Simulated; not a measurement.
# hypothetical GdFeN2: parallel and opposed starts

Aim: find out whether hypothetical GdFeN2 carries moments, and which collinear order costs least.

Method: LDA with U = 4.5 eV on Fe d and U = 6 eV on Gd f; plane-wave spin-polarised DFT, collinear, default PAW files, relaxation of atoms and cell.

This is a report of a sequence of runs, with most program output left out.

## (1) The starting structure

It takes space group Amm2 (No. 38, orthorhombic). The conventional cell has a = 3.650 Å, b = 4.545 Å, c = 5.981 Å, α = 90.00°, β = 90.00°, γ = 90.00°. Nearest to Gd lie 8 N at 2.62 to 2.71 Å. Nearest to Fe lie 4 N at 1.94 to 1.98 Å. Nearest to N lie 1 N at 1.41 Å and 2 Fe at 1.94 to 1.98 Å and 4 Gd at 2.62 to 2.71 Å. invented: TbFeC2 (Amm2) with Gd for Tb, N for C. Farther neighbours and most contacts between anions are not listed.

## (2) Coarse relaxation

Cell and atoms are relaxed together, until forces and stress fall under their thresholds.

input.yaml reads:

```yaml
crystal:
  lattice:
    - [3.649553, 0.0, 0.0]
    - [0.0, 2.272325, 2.990709]
    - [0.0, -2.272325, 2.990709]
  atoms:
    - { symbol: Gd, position: [0.0, 0.99161469, 0.99161469], spin: 7.0 }
    - { symbol: Fe, position: [0.5, 0.39157178, 0.39157178], spin: 4.0 }
    - { symbol: "N", position: [0.5, 0.54588072, 0.85593272] }
    - { symbol: "N", position: [0.5, 0.85593272, 0.54588072] }
magnetization:
  spin_polarized: true
kpoints:
  mp_grid: { grid: [6, 6, 6] }
hamiltonian:
  xc: lda
  hubbard:
    sites:
      - { species: Fe, l: d, u_eff: 4.5 }
      - { species: Gd, l: f, u_eff: 6.0 }
scf:
  occupations: { method: fermi_dirac, width: 0.02 }
  lower_state_search: "off"
relax:
  adjacent_minimum: "off"
  f_tol: 0.05
  max_steps: 40
  cell: { stress_tol: 0.5 }
```

Launch:

```sh
> dft run input.yaml --threads 2 --pin off --max-ram 5120MiB --backend cpu --events-out ev --progress --plain --runs-dir out
```

Wall time 98 s (2 threads of Arm Neoverse V2, shared host); peak memory 0.54 GiB; 3.1 min of CPU time.

Step by step:

| step | energy less that of the first step (eV) | largest force component (eV/Å) | pressure (GPa) | volume (Å³) |
| --- | --- | --- | --- | --- |
| 1 | 0.0000 | 2.3597 | -9.80 | 49.60 |
| 2 | -0.3477 | 1.3985 | -1.07 | 46.30 |
| 3 | -0.5706 | 0.9665 | 3.46 | 45.35 |
| 4 | -0.5938 | 0.3434 | 1.19 | 45.89 |
| 5 | -0.6025 | 0.1995 | 0.18 | 45.96 |
| 6 | -0.6055 | 0.0031 | -0.09 | 45.85 |
| 7* | -0.5992 | 0.0078 | -0.28 | 45.85 |
| 8 | -0.5999 | 0.0119 | 0.15 | 45.77 |
| 9* | -0.5997 | 0.0115 | 0.15 | 45.77 |

Relaxation steps marked * repeat the geometry before them on a plane-wave basis chosen anew for their cell, so energy and pressure can jump there.

Forces are held to the 4 operations that the run works with; a distortion that breaks them can't arise in this run.

| conventional cell, symmetrised | before | after | change |
| --- | --- | --- | --- |
| a (Å) | 3.650 | 3.582 | -1.9 % |
| b (Å) | 4.545 | 4.185 | -7.9 % |
| c (Å) | 5.981 | 6.107 | +2.1 % |
| volume (Å³/atom) | 12.40 | 11.44 | -7.7 % |

The atoms that moved most (Å, as changes of fractional coordinates times the final cell):

| atom | dx | dy | dz | length |
| --- | --- | --- | --- | --- |
| Fe2 | 0.000 | 0.000 | 0.132 | 0.132 |
| N3 | 0.000 | -0.079 | -0.036 | 0.087 |
| N4 | 0.000 | 0.079 | -0.036 | 0.087 |
| Gd1 | 0.000 | 0.000 | -0.059 | 0.059 |

Final coordinates:

```cif
data_structure
_symmetry_space_group_name_H-M 'P 1'
_symmetry_Int_Tables_number 1
_cell_length_a 3.5816
_cell_length_b 3.7019
_cell_length_c 3.7019
_cell_angle_alpha 68.845
_cell_angle_beta 90.000
_cell_angle_gamma 90.000
_cell_volume 45.77
loop_
_atom_site_label
_atom_site_type_symbol
_atom_site_fract_x
_atom_site_fract_y
_atom_site_fract_z
_atom_site_occupancy
Gd1 Gd 0.00000 0.98193 0.98193 1
Fe2 Fe 0.50000 0.41313 0.41313 1
N3 N 0.50000 0.52099 0.86895 1
N4 N 0.50000 0.86895 0.52099 1
```

The relaxation ends with a largest force component of 0.012 eV/Å and a pressure of 0.15 GPa.

## (3) Relaxing the structure

This relaxation starts from the cell in which the run before ended, with a plane-wave basis chosen for that cell.

input.yaml, the sections that differ from step 2:

```yaml
crystal:
  lattice:
    - [3.58159513, 0.0, 0.0]
    - [0.0, 2.09261961, 3.05362975]
    - [0.0, -2.09261961, 3.05362975]
  atoms:
    - { symbol: Gd, position: [0.0, 0.98193316, 0.98193316], spin: 7.0 }
    - { symbol: Fe, position: [0.5, 0.41312902, 0.41312902], spin: 4.0 }
    - { symbol: "N", position: [0.5, 0.52098577, 0.86895196] }
    - { symbol: "N", position: [0.5, 0.86895196, 0.52098577] }
kpoints:
  mp_grid: { grid: [8, 8, 8] }
relax:
  adjacent_minimum: "off"
  f_tol: 0.01
  max_steps: 60
  cell: {}
# magnetization, hamiltonian, scf: as in step 2
```

Run time: 2.2 min. Hardware: 2 threads; peak memory 0.68 GiB.

Little changed from the start: no atom moved by 0.005 Å and no cell edge by 0.1 %.

## (4) Order 1, typed as ferro ++

The first start has every moment pointing the same way.

input.yaml, the sections that differ from step 3:

```yaml
crystal:
  lattice:
    - [3.58031949, 0.0, 0.0]
    - [0.0, 2.09423215, 3.0542216]
    - [0.0, -2.09423215, 3.0542216]
  atoms:
    - { symbol: Gd, position: [0.0, 0.98157742, 0.98157742], spin: 7.0 }
    - { symbol: Fe, position: [0.5, 0.41321294, 0.41321294], spin: 4.0 }
    - { symbol: "N", position: [0.5, 0.52114917, 0.86906038] }
    - { symbol: "N", position: [0.5, 0.86906038, 0.52114917] }
scf:
  occupations: { method: fermi_dirac, width: 0.02 }
checkpoint:
  write: ground.run
  compress: false
  write_wavefunctions: false
  write_every: 100000
output:
  write_density: true
  write_potential: true
  elf: true
  volumetric_format: npy
# magnetization, kpoints, hamiltonian: as in step 3
# relax: removed
```

Wall time 3.4 min (2 threads); peak memory 1.6 GiB; 6.5 min of CPU time.

Site moment by atom:

| atom | site moment (μB) |
| --- | --- |
| Gd1 | 6.97 |
| Fe2 | -1.01 |
| N3 | -0.03 |
| N4 | -0.03 |

The run ends ferrimagnetic, with moments up to 6.97 μB; some typed moments turned over.

Spin density in the bc plane of the conventional cell at fractional x = 0.500, with atoms of Fe and N within 0.2 Å of it.

Ten even steps from '_' (-2.3 e/Å³) to '@' (0.0 e/Å³), each cell a mean:
```
@@@@@@@@@@@@**--%%@@@@@@@@@@
@@@@@@@@@@@@==__##@@@@@@@@@@
@@@@@@@@@@@@**==%%@@@@@@@@@@
@@@@@@@@@@@@@@@@@@@@@@@@@@@@
@@@@@@@@@@@@@@@@@@@@@@@@@@@@
@@@@@@@@@@@@@@@@@@@@@@@@@@@@
@@@@@@@@@@@@@@@@@@@@@@@@@@@@
@@@@@@@@@@@@@@@@@@@@@@@@@@@@
@@@@@@@@@@@@@@@@@@@@@@@@@@@@
@@@@@@@@@@@@@@@@@@@@@@@@@@@@
--%%@@@@@@@@@@@@@@@@@@@@@@**
__##@@@@@@@@@@@@@@@@@@@@@@==
==%%@@@@@@@@@@@@@@@@@@@@@@**
@@@@@@@@@@@@@@@@@@@@@@@@@@@@
@@@@@@@@@@@@@@@@@@@@@@@@@@@@
@@@@@@@@@@@@@@@@@@@@@@@@@@@@
@@@@@@@@@@@@@@@@@@@@@@@@@@@@
@@@@@@@@@@@@@@@@@@@@@@@@@@@@
@@@@@@@@@@@@@@@@@@@@@@@@@@@@
@@@@@@@@@@@@@@@@@@@@@@@@@@@@
```
Columns run along b (4.2 Å), rows up along c (6.1 Å), edges of the conventional cell, whose origin can differ from the input's. Atoms in or near the plane, at fractional coordinates: Fe at (0.00, 0.41), Fe at (0.50, 0.91), N at (0.33, 0.20), N at (0.83, 0.70), N at (0.67, 0.20), N at (0.17, 0.70).

Valence density in the bc plane of the conventional cell at fractional x = 0.500, with atoms of Fe and N within 0.2 Å of it. It is the smooth field of the valence electrons, not physical close to the nuclei.

Ten steps, logarithmic in the rise over the least value, from '_' (0 e/Å³) to '@' (30 e/Å³), each cell a mean:
```
______..::++%%@@##==..______
______..--**@@@@%%++::..____
__......::++%%%%##==::....__
..::----::--++++==::::--::::
--======--::::::::::======--
====++++==::......--==++++==
--==++++--::____..::==++++==
----====::..______::--====--
--::::::..________..::::----
++==::....__________..::--++
@@##==..____________..::++%%
@@%%++::..__________..--**@@
%%##==::....____......::++%%
++==::::--::::..::----::--++
::::::======----======--::::
....--==++++======++++==::..
__..::==++++==--==++++--::__
____::--====------====::..__
____..::::------::::::..____
______..::--++++==::....____
```
Columns run along b (4.2 Å), rows up along c (6.1 Å), edges of the conventional cell, whose origin can differ from the input's. Atoms in or near the plane, at fractional coordinates: Fe at (0.00, 0.41), Fe at (0.50, 0.91), N at (0.33, 0.20), N at (0.83, 0.70), N at (0.67, 0.20), N at (0.17, 0.70).

ELF in the bc plane of the conventional cell at fractional x = 0.500, with atoms of Fe and N within 0.2 Å of it. It is the smooth field of the valence electrons, not physical close to the nuclei.

Values, 20 rows by 14 columns, each cell a mean:
```
0.05 0.11 0.20 0.21 0.21 0.37 0.66 0.75 0.53 0.28 0.20 0.22 0.16 0.07
0.08 0.15 0.24 0.22 0.27 0.51 0.77 0.84 0.66 0.39 0.22 0.24 0.21 0.11
0.20 0.34 0.46 0.37 0.23 0.35 0.63 0.73 0.50 0.26 0.28 0.44 0.42 0.26
0.44 0.58 0.72 0.69 0.42 0.20 0.38 0.49 0.27 0.26 0.57 0.73 0.67 0.50
0.67 0.63 0.60 0.73 0.72 0.37 0.22 0.25 0.24 0.55 0.77 0.67 0.59 0.66
0.77 0.44 0.16 0.41 0.71 0.56 0.23 0.17 0.36 0.68 0.62 0.24 0.22 0.65
0.68 0.50 0.33 0.49 0.70 0.55 0.20 0.12 0.35 0.66 0.64 0.38 0.37 0.62
0.44 0.61 0.72 0.78 0.73 0.47 0.14 0.07 0.27 0.62 0.77 0.76 0.68 0.52
0.26 0.36 0.61 0.71 0.62 0.34 0.10 0.06 0.19 0.48 0.69 0.69 0.50 0.29
0.47 0.28 0.22 0.33 0.36 0.21 0.08 0.05 0.13 0.29 0.37 0.27 0.21 0.37
0.75 0.53 0.28 0.20 0.22 0.16 0.07 0.05 0.11 0.20 0.21 0.21 0.37 0.66
0.84 0.66 0.39 0.22 0.24 0.21 0.11 0.08 0.15 0.24 0.22 0.27 0.51 0.77
0.73 0.50 0.26 0.28 0.44 0.42 0.26 0.20 0.34 0.46 0.37 0.23 0.35 0.63
0.49 0.27 0.26 0.57 0.73 0.67 0.50 0.44 0.58 0.72 0.69 0.42 0.20 0.38
0.25 0.24 0.55 0.77 0.67 0.59 0.66 0.67 0.63 0.60 0.73 0.72 0.37 0.22
0.17 0.36 0.68 0.62 0.24 0.22 0.65 0.77 0.44 0.16 0.41 0.71 0.56 0.23
0.12 0.35 0.66 0.64 0.38 0.37 0.62 0.68 0.50 0.33 0.49 0.70 0.55 0.20
0.07 0.27 0.62 0.77 0.76 0.68 0.52 0.44 0.61 0.72 0.78 0.73 0.47 0.14
0.06 0.19 0.48 0.69 0.69 0.50 0.29 0.26 0.36 0.61 0.71 0.62 0.34 0.10
0.05 0.13 0.29 0.37 0.27 0.21 0.37 0.47 0.28 0.22 0.33 0.36 0.21 0.08
```
Columns run along b (4.2 Å), rows up along c (6.1 Å), edges of the conventional cell, whose origin can differ from the input's. Atoms in or near the plane, at fractional coordinates: Fe at (0.00, 0.41), Fe at (0.50, 0.91), N at (0.33, 0.20), N at (0.83, 0.70), N at (0.67, 0.20), N at (0.17, 0.70).

## (5) Start 2: antiferro q=(1/2,1/2,1/2) +−+−

Wavevectors q are in fractions of the reciprocal vectors of the first cell as typed.

Opposed moments come next; the k mesh has the same density, so that energies compare.

The shells start from the occupation matrices of the lowest run so far, in the hope that the orders share one orbital state.

This order needs a doubled cell of 8 atoms.

input.yaml reads:

```yaml
crystal:
  lattice:
    - [7.16063898, 0.0, 0.0]
    - [3.58031949, 2.09423215, 3.0542216]
    - [3.58031949, -2.09423215, 3.0542216]
  atoms:
    - { symbol: Gd, position: [0.01842258, 0.98157742, 0.98157742], spin: 7.0 }
    - { symbol: Gd, position: [0.51842258, 0.98157742, 0.98157742], spin: -7.0 }
    - { symbol: Fe, position: [0.83678706, 0.41321294, 0.41321294], spin: 4.0 }
    - { symbol: Fe, position: [0.33678706, 0.41321294, 0.41321294], spin: -4.0 }
    - { symbol: "N", position: [0.554895225, 0.52114917, 0.86906038] }
    - { symbol: "N", position: [0.054895225, 0.52114917, 0.86906038] }
    - { symbol: "N", position: [0.554895225, 0.86906038, 0.52114917] }
    - { symbol: "N", position: [0.054895225, 0.86906038, 0.52114917] }
magnetization:
  spin_polarized: true
kpoints:
  mp_grid: { grid: [4, 8, 8] }
hamiltonian:
  xc: lda
  hubbard:
    occupation_matrices:
      a0_more:
        matrix:
          - [0.998, 0.0, 0.0, 0.0, 0.0, 0.0, 0.0]
          - [0.0, 0.998, 0.0, 0.0, 0.0, 0.0, 0.0]
          - [0.0, 0.0, 0.998, 0.0, 0.0, 0.0, 0.0]
          - [0.0, 0.0, 0.0, 0.998, 0.0, 0.0, 0.0]
          - [0.0, 0.0, 0.0, 0.0, 0.998, 0.0, 0.0]
          - [0.0, 0.0, 0.0, 0.0, 0.0, 0.998, 0.0]
          - [0.0, 0.0, 0.0, 0.0, 0.0, 0.0, 0.998]
      a0_less:
        matrix:
          - [0.0038, 0.0, 0.0, -0.0003, 0.0, 0.0, 0.0]
          - [0.0, 0.0091, 0.0, 0.0, 0.0, 0.003, 0.0]
          - [0.0, 0.0, 0.0068, 0.0, 0.0, 0.0, -0.0001]
          - [-0.0003, 0.0, 0.0, 0.0026, 0.0, 0.0, 0.0]
          - [0.0, 0.0, 0.0, 0.0, 0.016, 0.0, 0.0]
          - [0.0, 0.003, 0.0, 0.0, 0.0, 0.0074, 0.0]
          - [0.0, 0.0, -0.0001, 0.0, 0.0, 0.0, 0.007]
      a1_more:
        matrix:
          - [0.8659, 0.0, 0.0, 0.036, 0.0]
          - [0.0, 0.9805, 0.0, 0.0, 0.0]
          - [0.0, 0.0, 0.393, 0.0, 0.0]
          - [0.036, 0.0, 0.0, 0.8499, 0.0]
          - [0.0, 0.0, 0.0, 0.0, 0.9308]
      a1_less:
        matrix:
          - [0.8197, 0.0, 0.0, 0.0577, 0.0]
          - [0.0, 0.1104, 0.0, 0.0, 0.0]
          - [0.0, 0.0, 0.3437, 0.0, 0.0]
          - [0.0577, 0.0, 0.0, 0.7552, 0.0]
          - [0.0, 0.0, 0.0, 0.0, 0.8288]
    sites:
      - { site: 0, l: f, u_eff: 6.0, starting_ns: [{ spin: up, occupation_matrix: a0_more }, { spin: down, occupation_matrix: a0_less }] }
      - { site: 1, l: f, u_eff: 6.0, starting_ns: [{ spin: up, occupation_matrix: a0_less }, { spin: down, occupation_matrix: a0_more }] }
      - { site: 2, l: d, u_eff: 4.5, starting_ns: [{ spin: up, occupation_matrix: a1_more }, { spin: down, occupation_matrix: a1_less }] }
      - { site: 3, l: d, u_eff: 4.5, starting_ns: [{ spin: up, occupation_matrix: a1_less }, { spin: down, occupation_matrix: a1_more }] }
scf:
  occupations: { method: fermi_dirac, width: 0.02 }
  lower_state_search: "off"
checkpoint:
  write: ground.run
  compress: false
  write_wavefunctions: false
  write_every: 100000
```

The job ended after 42 s (2 threads; peak memory 0.94 GiB).

Site moment by atom:

| atom | site moment (μB) |
| --- | --- |
| Gd1 | 6.95 |
| Gd2 | -6.95 |
| Fe3 | 1.06 |
| Fe4 | -1.06 |
| N5 | -0.01 |
| N6 | 0.01 |
| N7 | -0.01 |
| N8 | 0.01 |

The run ends antiferromagnetic, with moments up to 6.95 μB, 4.65 meV an atom below the first run in free energy.

## (6) Run 3 (antiferro q=(1/2,0,1/2) +−+−)

The density is converged from the given moments; the state reached depends on that start.

To compare like with like, the orbital state of the lowest run so far is carried over.

The cell is doubled to 8 atoms to hold this order.

This run holds the same structure in another cell (b 5.151 → 3.703 Å, α 48.0 → 75.0°, γ 46.0 → 90.0°).

input.yaml reads:

```yaml
crystal:
  lattice:
    - [7.16063898, 0.0, 0.0]
    - [0.0, 2.09423215, 3.0542216]
    - [3.58031949, -2.09423215, 3.0542216]
  atoms:
    - { symbol: Gd, position: [0.50921129, 0.98157742, 0.98157742], spin: 7.0 }
    - { symbol: Gd, position: [0.00921129, 0.98157742, 0.98157742], spin: -7.0 }
    - { symbol: Fe, position: [0.04339353, 0.41321294, 0.41321294], spin: 4.0 }
    - { symbol: Fe, position: [0.54339353, 0.41321294, 0.41321294], spin: -4.0 }
    - { symbol: "N", position: [0.81546981, 0.52114917, 0.86906038] }
    - { symbol: "N", position: [0.31546981, 0.52114917, 0.86906038] }
    - { symbol: "N", position: [0.989425415, 0.86906038, 0.52114917] }
    - { symbol: "N", position: [0.489425415, 0.86906038, 0.52114917] }
magnetization:
  spin_polarized: true
kpoints:
  mp_grid: { grid: [4, 8, 8] }
hamiltonian:
  xc: lda
  hubbard:
    occupation_matrices:
      a0_more:
        matrix:
          - [0.998, 0.0, 0.0, 0.0, 0.0, 0.0, 0.0]
          - [0.0, 0.998, 0.0, 0.0, 0.0, 0.0, 0.0]
          - [0.0, 0.0, 0.998, 0.0, 0.0, 0.0, 0.0]
          - [0.0, 0.0, 0.0, 0.998, 0.0, 0.0, 0.0]
          - [0.0, 0.0, 0.0, 0.0, 0.998, 0.0, 0.0]
          - [0.0, 0.0, 0.0, 0.0, 0.0, 0.998, 0.0]
          - [0.0, 0.0, 0.0, 0.0, 0.0, 0.0, 0.998]
      a0_less:
        matrix:
          - [0.0043, -0.0002, 0.0, -0.0002, 0.0, -0.0001, 0.0]
          - [-0.0002, 0.01, 0.0, -0.0002, 0.0, 0.0035, 0.0]
          - [0.0, 0.0, 0.0067, 0.0, 0.0001, 0.0, -0.0004]
          - [-0.0002, -0.0002, 0.0, 0.003, 0.0, -0.0002, 0.0]
          - [0.0, 0.0, 0.0001, 0.0, 0.0158, 0.0, 0.0]
          - [-0.0001, 0.0035, 0.0, -0.0002, 0.0, 0.0088, 0.0]
          - [0.0, 0.0, -0.0004, 0.0, 0.0, 0.0, 0.0083]
      a1_more:
        matrix:
          - [0.8743, -0.0013, 0.0, 0.0341, 0.0]
          - [-0.0013, 0.9767, 0.0, 0.0008, 0.0]
          - [0.0, 0.0, 0.4233, 0.0, 0.0051]
          - [0.0341, 0.0008, 0.0, 0.8671, 0.0]
          - [0.0, 0.0, 0.0051, 0.0, 0.9058]
      a1_less:
        matrix:
          - [0.8087, -0.0057, 0.0, 0.0584, 0.0]
          - [-0.0057, 0.1057, 0.0, -0.0019, 0.0]
          - [0.0, 0.0, 0.3209, 0.0, -0.0039]
          - [0.0584, -0.0019, 0.0, 0.7304, 0.0]
          - [0.0, 0.0, -0.0039, 0.0, 0.8631]
    sites:
      - { site: 0, l: f, u_eff: 6.0, starting_ns: [{ spin: up, occupation_matrix: a0_more }, { spin: down, occupation_matrix: a0_less }] }
      - { site: 1, l: f, u_eff: 6.0, starting_ns: [{ spin: up, occupation_matrix: a0_less }, { spin: down, occupation_matrix: a0_more }] }
      - { site: 2, l: d, u_eff: 4.5, starting_ns: [{ spin: up, occupation_matrix: a1_more }, { spin: down, occupation_matrix: a1_less }] }
      - { site: 3, l: d, u_eff: 4.5, starting_ns: [{ spin: up, occupation_matrix: a1_less }, { spin: down, occupation_matrix: a1_more }] }
scf:
  occupations: { method: fermi_dirac, width: 0.02 }
  lower_state_search: "off"
checkpoint:
  write: ground.run
  compress: false
  write_wavefunctions: false
  write_every: 100000
```

It took 76 s on 2 threads; peak memory 1.3 GiB.

Site moment by atom:

| atom | site moment (μB) |
| --- | --- |
| Gd1 | 6.95 |
| Gd2 | -6.95 |
| Fe3 | 1.05 |
| Fe4 | -1.05 |
| N5 | -0.02 |
| N6 | 0.02 |
| N7 | 0.01 |
| N8 | -0.01 |

The run ends antiferromagnetic, with moments up to 6.95 μB, 5.45 meV an atom below the first run in free energy.

(Part 1 of 2 ends here.)

[Logs and program files are shortened in this print: banners, set-up blocks, solver, clock and traceback lines can be left out without a mark of their own.]

[Logs are printed without paths, hosts, clocks, repeated set-up lines and the standing remarks that a program may print on its own settings, such as how far it seeks lower states.]

[Hosts, paths, dates, database ids (printed as entryN), source tags and the programs' standing remarks are cut or masked in the printed files.]

[Where a cell is said to come from a database of computed structures, the database is the Materials Project.]
